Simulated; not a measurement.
# Collinear magnetic orders of MnNiGe, part 2 of 2

Does MnNiGe prefer parallel or opposed moments?

Plane-wave spin-polarised DFT; first run at LDA; each input names its own settings.

So far, largest site moment (μB): step 2 (start 1: ferro ++++) 2.69; step 3 (run 2 (antiferro +−+−)) 2.82; step 4 (order 3, typed as antiferro q=(0,1/2,1/2) +−+−+−+−) 2.76.

### Step 5. Start 4: antiferro q=(0,0,1/2) +−+−+−+−

Level of this step: LDA; plane-wave spin-polarised DFT, collinear, default PAW files, self-consistent single point.

A self-consistent run from these starting moments shows which magnetic state they lead to.

This order needs a doubled cell of 12 atoms.

This run holds the same structure in another cell (b 8.073 → 4.037 Å, c 6.734 → 10.781 Å, α 53.2 → 90.0°, β 107.4 → 90.0°).

The input, input.yaml:

```yaml
crystal:
  lattice:
    - [4.0365202389, 0.0, 0.0]
    - [-2.0182601194, 3.4957290698, 0.0]
    - [0.0, 0.0, 10.7808212]
  atoms:
    - { symbol: Mn, position: [0.0, 0.0, 0.25], spin: 3.5 }
    - { symbol: Mn, position: [0.0, 0.0, 0.75], spin: -3.5 }
    - { symbol: Mn, position: [0.0, 0.0, 0.0], spin: 3.5 }
    - { symbol: Mn, position: [0.0, 0.0, 0.5], spin: -3.5 }
    - { symbol: Ni, position: [0.33333333, 0.66666667, 0.375], spin: 1.0 }
    - { symbol: Ni, position: [0.33333333, 0.66666667, 0.875], spin: -1.0 }
    - { symbol: Ni, position: [0.66666667, 0.33333333, 0.125], spin: 1.0 }
    - { symbol: Ni, position: [0.66666667, 0.33333333, 0.625], spin: -1.0 }
    - { symbol: Ge, position: [0.66666667, 0.33333333, 0.375] }
    - { symbol: Ge, position: [0.66666667, 0.33333333, 0.875] }
    - { symbol: Ge, position: [0.33333333, 0.66666667, 0.125] }
    - { symbol: Ge, position: [0.33333333, 0.66666667, 0.625] }
magnetization:
  spin_polarized: true
kpoints:
  mp_grid: { grid: [10, 10, 3] }
hamiltonian:
  xc: lda
scf:
  occupations: { method: fermi_dirac, width: 0.1 }
  lower_state_search: "off"
checkpoint:
  write: ground.run
  compress: false
  write_wavefunctions: false
  write_every: 100000
```

The run is started by

```console
$ dft run input.yaml --threads 4 --pin off --max-ram 8192MiB --backend cpu --events-out ev --progress --plain --runs-dir out
```

Numbers of over 12 decimals in the logs are rounded to 6 here.

The log of the run:

```text
[...]
Crystal: 12 atoms, lattice volume = 152.124 Å³
Basis set: ecut = 420 eV, 3001 PW (Γ)
Bands: 124, of which v1, the nominal top of the filled ones, is band 94 counted from 1 (93 counted from 0)
Symmetry: 6 space group operations
[...]
k-points: 36 of 300 (time reversal used)
[...]
Starting moments: Σ|m| = 18 μB on 8 of 12 sites
[...]
Free energy (F): -55323.514315 eV
[...]
Internal energy: -55323.199647 eV  (E = F + TS)
E sigma→0 (E₀):  -55323.356981 eV
Entropy (-TS):   -0.314668 eV (-26.222 meV/atom)
Fermi energy:    16.542500 eV
[...]
[key lines of the parts left out:]
SCF converged after 24 iterations
Magnetization: -0.0000 μB (94.0000 up, 94.0000 down)
```

Elapsed: 88 s, on 4 threads of Arm Neoverse V2, shared host; peak memory 1.4 GiB.

The run ends antiferromagnetic, with moments up to 2.84 μB; some typed moments fell under 0.15 μB, 1.11 meV an atom above the first run in free energy.

### Step 6. Run 5 (antiferro q=(0,1/2,1/2) +−+−+−−+)

This order needs a doubled cell of 12 atoms.

The input, input.yaml:

```yaml
crystal:
  lattice:
    - [4.0365202389, 0.0, 0.0]
    - [-4.0365202388, 6.9914581396, 0.0]
    - [-2.0182601194, 3.4957290698, 5.3904106]
  atoms:
    - { symbol: Mn, position: [0.0, 0.75, 0.5], spin: 3.5 }
    - { symbol: Mn, position: [0.0, 0.25, 0.5], spin: -3.5 }
    - { symbol: Mn, position: [0.0, 0.0, 0.0], spin: 3.5 }
    - { symbol: Mn, position: [0.0, 0.5, 0.0], spin: -3.5 }
    - { symbol: Ni, position: [0.33333333, 0.958333335, 0.75], spin: 1.0 }
    - { symbol: Ni, position: [0.33333333, 0.458333335, 0.75], spin: -1.0 }
    - { symbol: Ni, position: [0.66666667, 0.041666665, 0.25], spin: -1.0 }
    - { symbol: Ni, position: [0.66666667, 0.541666665, 0.25], spin: 1.0 }
    - { symbol: Ge, position: [0.66666667, 0.791666665, 0.75] }
    - { symbol: Ge, position: [0.66666667, 0.291666665, 0.75] }
    - { symbol: Ge, position: [0.33333333, 0.208333335, 0.25] }
    - { symbol: Ge, position: [0.33333333, 0.708333335, 0.25] }
magnetization:
  spin_polarized: true
kpoints:
  mp_grid: { grid: [9, 9, 9] }
hamiltonian:
  xc: lda
scf:
  occupations: { method: fermi_dirac, width: 0.1 }
  lower_state_search: "off"
checkpoint:
  write: ground.run
  compress: false
  write_wavefunctions: false
  write_every: 100000
```

The log of the run:

```text
[...]
Crystal: 12 atoms, lattice volume = 152.124 Å³
Basis set: ecut = 420 eV, 2959 PW (Γ)
Bands: 124, of which v1, the nominal top of the filled ones, is band 94 counted from 1 (93 counted from 0)
Symmetry: 2 space group operations
[...]
k-points: 205 of 729 (time reversal used)
[...]
Starting moments: Σ|m| = 18 μB on 8 of 12 sites
[...]
Free energy (F): -55323.274544 eV
[...]
Internal energy: -55322.943850 eV  (E = F + TS)
E sigma→0 (E₀):  -55323.109197 eV
Entropy (-TS):   -0.330693 eV (-27.558 meV/atom)
Fermi energy:    16.531123 eV
[...]
[key lines of the parts left out:]
SCF converged after 22 iterations
Magnetization: 0.0000 μB (94.0000 up, 94.0000 down)
```

Wall time 3.6 min (4 threads); peak memory 4 GiB; 14 min of CPU time.

The run ends antiferromagnetic, with moments up to 2.76 μB; some typed moments fell under 0.15 μB, 21.1 meV an atom above the first run in free energy.

### Step 7. The states side by side

Lowest of the starts tried; no proof of the ground state; magnetic atoms are those with over 0.25 μB in the lowest state with moments; «order kept» is no where a typed moment turned over or fell under 0.15 μB. Ranking, by row:

```csv
typed order,final state,order kept,energy over the lowest (meV an atom),energy (meV a magnetic atom),largest moment (μB),net moment (μB a cell),atoms
ferro ++++,ferromagnetic,no,0,0,2.687,5.501,6
"antiferro q=(0,0,1/2) +-+-+-+-",antiferromagnetic,no,1.105,3.315,2.837,0,12
"antiferro q=(0,1/2,1/2) +-+-+-+-",antiferromagnetic,no,21.09,63.26,2.76,0,12
"antiferro q=(0,1/2,1/2) +-+-+--+",antiferromagnetic,no,21.09,63.26,2.76,0,12
antiferro +-+-,antiferromagnetic,no,21.97,65.92,2.815,0,6
```

### Step 8. What came out

```json
{
  "lowest state found": "ferromagnetic (typed ferro ++++)",
  "largest site moment in that state": "2.69 μB",
  "net moment a cell in that state": "5.5 μB",
  "next state": "antiferromagnetic, 3.32 meV a magnetic atom higher"
}
```

**Reading.** Of the runs that finished, the ferromagnetic state from the start «ferro ++++» lies lowest, with moments up to 2.69 μB, 3.3 meV a magnetic atom below the next, an antiferromagnetic state. A coupling run on the lowest state with moments reads a negative rotation (-147 meV a cell at q = (0.00, 0.00, 0.38) of its cell, a point of a coarse mesh), so another order, collinear or not, may lie lower; for orders in the ranking the self-consistent energies outweigh this reading. These are free energies at a smearing of 0.1 eV; extrapolated to zero width the step to the next state is 6.43 meV a magnetic atom.

To bear in mind: The k meshes of the cells are not all equivalent, which blurs small differences. Only free energies at a smearing of 0.1 eV are compared; with states at the Fermi level the differences shift at zero width. Only 4 distinct end states were reached, which is no proof of the ground state: further patterns and wavevectors are not in the ranking. The cell is a computed entry of a database, at its computed volume; whether it is the phase that this substance takes at low temperature was not checked, so the results belong to this structure alone. The program's own search for lower states was off in the run that this rests on.

[Logs and program files are shortened in this print: banners, set-up blocks, solver, clock and traceback lines can be left out without a mark of their own.]

[Logs are printed without paths, hosts, clocks, repeated set-up lines and the standing remarks that a program may print on its own settings, such as how far it seeks lower states.]

[Hosts, paths, dates, database ids (printed as entryN), source tags and the programs' standing remarks are cut or masked in the printed files.]

[Where a cell is said to come from a database of computed structures, the database is the Materials Project.]
